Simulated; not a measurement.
# H_i (bond centre, by Br) (+1) in a 54-atom cell of LiBr (Fm-3m), part 2 of 2

Aim: the structure, spin and electronic states of H_i (bond centre, by Br) in LiBr (Fm-3m) with charge +1. The model is a cell of 54 host atoms with 1 H put in.

Plane-wave PAW DFT, PBE; relaxation and single points of a defect supercell at fixed charge in a uniform background.

So far. Step 2 (Geometry, PBE): Among the atoms that came to bonding distance: Br16–H55 1.71 Å (from 3.08).

## 3. Single point on the relaxed structure

Level of this step: plane-wave PAW DFT, PBE; single point of a charged defect supercell on the structure relaxed with PBE.

The relaxed structure is kept and the sampling changed to a 2×2×2 shifted mesh. This run also reports how far each state near the gap is spread.

The sampling is now a 2×2×2 shifted mesh.

File qp1.point/input.yaml:

```yaml
crystal:
  checkpoint: "../qp1.relax_smeared.run"
  host: checkpoint
total_charge: 1
basis:
  ecutwfc: 420
  xc_grid: 2
hamiltonian:
  xc: pbe
kpoints:
  mp_grid: { grid: [2, 2, 2], shift: [0.5, 0.5, 0.5] }
scf:
  occupations: { method: fermi_dirac, width: 0.01 }
  max_iter: 80
output:
  forces: true
  eigenvalues: true
  charged_corrections:
    epsilon: 3.56
    static_epsilon: 12.63
    defect_position: [0.416667, 0.583333, 0.583333]
  eigenstates: { localisation: true }
  populations: true
  band_densities: [{ bands: [v1, v1] }, { bands: [c1, c1] }]
  write_density: true
  write_potential: true
  volumetric_format: npy
checkpoint:
  read: "../qp1.relax_smeared.run"
  write: "../qp1.point.run"
  compress: false
  write_wavefunctions: false
  write_every: 100000
```

The run is started by

```
> dft run input.yaml --threads 4 --pin off --max-ram 7536MiB --backend cpu --events-out ev --progress --plain --runs-dir out
```

Numbers of over 12 decimals in the logs are rounded to 6 here.

Output:

```text
[...]
crystal.checkpoint: the structure is that of <dir>, a `relax` run, at its step 14: its result, under pbe at a charge of 1 e; 55 atoms read, 0 with a starting moment; crystal.structure_sha256 for this input is
[...]
Crystal: 55 atoms, lattice volume = 1128.480 Å³
Basis set: ecut = 420 eV, 22123 PW (Γ), exchange–correlation on 160×160×160 points (8 copies of the dense FFT grid, shifted against one another)
Bands: 190, of which v1, the nominal top of the filled ones, is band 135 counted from 1 (134 counted from 0)
Symmetry: 1 space group operations
[...]
k-points: 4 of 8 (time reversal used)
[...]
iter 1 solved again at ethr=1.44e-5 eV; its pass at ethr=3.10e-3 eV (dr2=3.90e-2 eV) is discarded
[...]
SCF iter   6: F=-80774.375920 eV  HF=-80774.375920 eV  |F-HF|=9.07e-9  |Δ(HF+E_count)|=   2.80e-7  Δρ=8.90e-7  dr2=1.67e-8  ethr=3.70e-11  ⟨swp⟩=9.0  Hψ=4266  notcnv=0
SCF 1 converged in 6 iterations: F = -80774.375920 eV  dr2 = 1.67e-8
[...]
SCF converged after 6 iterations
Free energy (F): -80774.375920 eV
[...]
Internal energy: -80774.375920 eV  (E = F + TS)
E sigma→0 (E₀):  -80774.375920 eV
Fermi energy:    4.317846 eV
[...]
--- Forces (eV/Å), atoms counted from 1 ---
  atom   1  Li     0.00040739    -0.00073374    -0.00007569
  atom   2  Br    -0.00470268    -0.00433494     0.01705398
  [... 9 atoms left out ...]
  atom  12  Br    -0.00774794    -0.00818887     0.00473935
  [... 3 atoms left out ...]
  atom  16  Br     0.10547913    -0.10207694     0.00032100
  [... 11 atoms left out ...]
  atom  28  Br    -0.10409274     0.10338927     0.00059451
  atom  29  Li     0.00192034    -0.00166544     0.00829163
  atom  30  Br     0.00389865    -0.00145298    -0.00015702
  [... 3 atoms left out ...]
  atom  34  Br    -0.00768833    -0.00882529    -0.00552699
  atom  35  Li    -0.00556205    -0.00488536     0.00027865
  [... 11 atoms left out ...]
  atom  47  Li     0.00185340    -0.01563804    -0.00014221
  [... 3 atoms left out ...]
  atom  51  Li     0.00186381    -0.00160183    -0.00824879
  [... 3 atoms left out ...]
  atom  55  H      0.00157747    -0.00401125    -0.00016218
  max |Σ_I F_I| component: 6.59e-6 eV/Å
--- Charged-cell corrections in eV (Makov–Payne, q = +1.000 e, ε = 3.560 of the electrons, 12.630 with the ions) ---
[...]
E_corr1          = +0.561065  (monopole, q²α_M/2εL)
  F Makov-Payne    = n/a  (the rows are of the electrons' constant alone; dft place-levels tells what screens the charge)
[...]
--- Band table (eV) ---
[...]
[... further k-points left out ...]
--- Löwdin populations: 55 sites ---
  site symbol       q [e]
     0     Li      2.3749
     1     Br      7.5507
  [... 9 atoms left out ...]
    11     Br      7.5534
  [... 3 atoms left out ...]
    15     Br      7.2679
  [... 11 atoms left out ...]
    27     Br      7.2627
    28     Li      2.3763
    29     Br      7.5480
  [... 3 atoms left out ...]
    33     Br      7.5534
    34     Li      2.3695
  [... 11 atoms left out ...]
    46     Li      2.3711
  [... 3 atoms left out ...]
    50     Li      2.3763
  [... 3 atoms left out ...]
    54      H      0.9046
  spilling = 0.006408 (of n_electrons = 270.000000)
--- Band densities, each state counted as filled ---
  window                                       electrons  max residual (eV)  cut levels
  bands: [v1, v1]                               2.000000             2.4e-9           0
  bands: [c1, c1]                               2.000000             4.0e-4           0
```

The job ended after 73 s (4 threads of Arm Neoverse V1, shared host; peak memory 3.8 GiB).

Under PBE at a 2×2×2 shifted mesh the largest force component on this structure is 0.11 eV/Å, so it isn't at rest in these settings.

From eigenstates.tsv, first k-point; energies on the run's zero. The participation number counts the atoms that a state is spread over, of 55; bands count from 0.

```
spin  band  energy (eV)  occupation  participation  largest share on  share
both   129        1.854        2.00           21.7               Br8   0.10
both   130        1.885        2.00           23.5              Br12   0.05
both   131        1.885        2.00           26.7              Br40   0.09
both   132        1.895        2.00           25.6              Br34   0.06
both   133        1.980        2.00           29.5               Br8   0.05
both   134        2.005        2.00           29.0              Br36   0.05
both   135        6.624        0.00            8.7               H55   0.20
both   136        7.347        0.00           51.8               H55   0.03
both   137        7.802        0.00           51.3              Li31   0.03
both   138        8.052        0.00           48.7              Br32   0.03
both   139        8.095        0.00           52.5               Li3   0.03
```

Under PBE at the first k-point of a 2×2×2 shifted mesh, the highest filled state is spread over 29 of 55 atoms, and the lowest empty one, 4.62 eV above it, is spread over 9 of 55 atoms.

Valence electrons by atom (Löwdin), nearest atoms first, with the excess over far atoms of the same element, which can also hold differences between inequivalent host sites (the log counts sites from 0):

```
atom  distance from the centre (Å)  electrons  excess
Br28                          1.21      7.263  -0.288
 H55                          1.35      0.905       -
Li35                          1.71      2.370  -0.003
Br16                          2.83      7.268  -0.283
Br34                          3.10      7.553   0.003
Br12                          3.10      7.553   0.003
Br30                          3.15      7.548  -0.003
Li51                          3.18      2.376   0.003
```

Smooth density of the highest filled band in the ac plane at fractional y = 0.583, through the centre.

Ten even steps from '0' (0.00 × 1e-2 Å⁻³) to '9' (1.36 × 1e-2 Å⁻³), each cell a mean:
```
000000000000000000000000000000000
011100000000000000000001110000000
023320000000122100000001331000000
025762000000123321000001454200000
013796310000013576310001368631000
001356521000001478520000136874100
000012221000000124421000012343200
000000000000000000100000000011100
000000000000000000000000000000000
011100000000000000000001110000000
013310000000010000000002332000000
024652000000011000000002465200000
013796310000001332000001368631000
001379731000001243100000136863100
000124532000000011100000012343100
000000111000000000000000000011000
000000000000000000000000000000000
011100000000000000000000100000000
013310000000111000000002321000000
014542000000122210000002564100000
013688420000014675200001489731000
001379852000002599520000247852100
000124542100000245421000012332100
000000111000000001110000000010000
```
Columns run along a (11.7 Å), rows up along c (11.7 Å).

Smooth density of the lowest empty band in the ac plane at fractional y = 0.583, through the centre.

Ten steps, logarithmic in the rise over the least value, from '0' (0.00 Å⁻³) to '9' (0.11 Å⁻³), each cell a mean:
```
000000000000000000000000000001111
000000000000000000000000000000000
000000000000000000000000000000000
000000000000000000000000000000000
000000000000000000000000000000000
000000000000000000000000000000000
000000001110000000000000000000000
000000012221000000000000000000000
000000013443100000000000000000000
000000013565323310000000000000000
000000013577547752000000000111000
000000012467548986200000110111110
000000001345448998410000010011111
000000000122126898510000000001111
000000000011103566410010000000111
000000000000000122100011000000000
000000000000000000000000000000000
000000000000000000000000000000000
000000000000000000000000000000000
000000000000000000000000111000000
000000000000000000000000000000000
000000000000000000000000000011110
000000000000000000000000000111111
000000000000000000000000000011111
```
Columns run along a (11.7 Å), rows up along c (11.7 Å).

Electrostatic potential energy in the ac plane at fractional y = 0.583, through the centre. With pseudopotentials it is smooth inside the atoms' cores, unlike the true potential.

Ten even steps from '0' (-14 eV) to '9' (8 eV), each cell a mean:
```
877899999998778999999987788999999
988899999999888999999998889999999
987778999999887789999999877899999
987314799999874247999998732479999
997400478888875104799999740047898
788753578876777645788888875347887
567888889876678888888777788878886
557899999988778899999876789999987
877899999998888999999988789999999
988899999998888899999998889999999
998788999987643589999998777899999
987425899998510026999998632589999
997400489998730002799999730058999
888742478888874102788888875457888
667887788877888777888877888888887
667899999876678999999877789999988
877899999987678999999988788999999
988899999998778899999998889999999
988778999999877789999998777899999
987325899999874358999998632589999
987400589999874004899999730058999
888753578888887534788888875457888
667888888876778888888777888888887
667899999986678999999876789999988
```
Columns run along a (11.7 Å; values clipped at the 3rd and 97th percentile), rows up along c (11.7 Å).

From the caveats of place-levels on the PBE run of this state at a 2×2×2 shifted mesh, each cut to its opening words:

- charge +1: it parts from the run at its places by a charge that spreads by about 3 Å along one vector (1.7 Å or more is wide), by its potential at epsilon 3.56, taken for [...]
- charge +1: its alignment with the host at atomic sites is doubtful: the cell is too small to show whether the defect's potential has decayed: take a larger one
- charge +1: the far atoms show a dipole or second moment of the defect's charge, for which the correction takes or leaves out 0.127 eV: further moments aren't read, and [...]

## 4. What came out

| Property | Result |
| --- | --- |
| charge | +1 |
| total moment | none, the run has no spin polarisation |
| energy gained in the first finished relaxation of this state as set up | 2.33 eV, from the start as set up |
| largest displacement from the places given at the start | 1.34 Å |
| neighbours of H55 | Br 1.70, Br 1.71, Li 2.37, Li 2.37, Br 3.40, Br 3.40, Br 3.40, Br 3.40 Å |
| highest filled state at the first k-point | spread over 29 of 55 atoms |
| lowest empty state at the first k-point | 4.62 eV above it, spread over 9 of 55 atoms |

**Reading.** At charge +1 the cell relaxes by 2.33 eV from its start (a figure that depends in part on that start) in its first finished relaxation; after the last one (PBE) atoms stand up to 1.34 Å from the places given at the start; at the first k-point the highest filled state is spread over 29 of 55 atoms and the lowest empty one lies 4.62 eV above it. place-levels (PBE) holds charge +1 at 0 μB. The energy fell by 2.327 eV from the randomly displaced start; against the sites as typed, H55 ends farthest off, by 1.34 Å, once the mean shift is taken out. H55 ends 1.35 Å from where it was put, so the defect's name tells the start alone. Against a neutral run at the same places, place-levels reads the difference in charge as wide (3.01 Å where it is widest against the cell, wide from 1.65 Å); the carrier so read can be that of either run. What this leaves open: PBE makes the gap too small and tends to spread out bound carriers; force components of up to 0.11 eV/Å remain in a run at the final settings.

[Logs are printed without paths, hosts, clocks, repeated set-up lines and the standing remarks that a program may print on its own settings, such as how far it seeks lower states.]

[Hosts, paths, dates, database ids (printed as entryN), source tags and the programs' standing remarks are cut or masked in the printed files.]

[A defect's name tells the site on which it was built; relaxed atoms can leave that site.]

[For some hosts the program warned that the k-mesh of the response run may be too coarse for force constants and the static dielectric constant; such warnings are not shown here.]
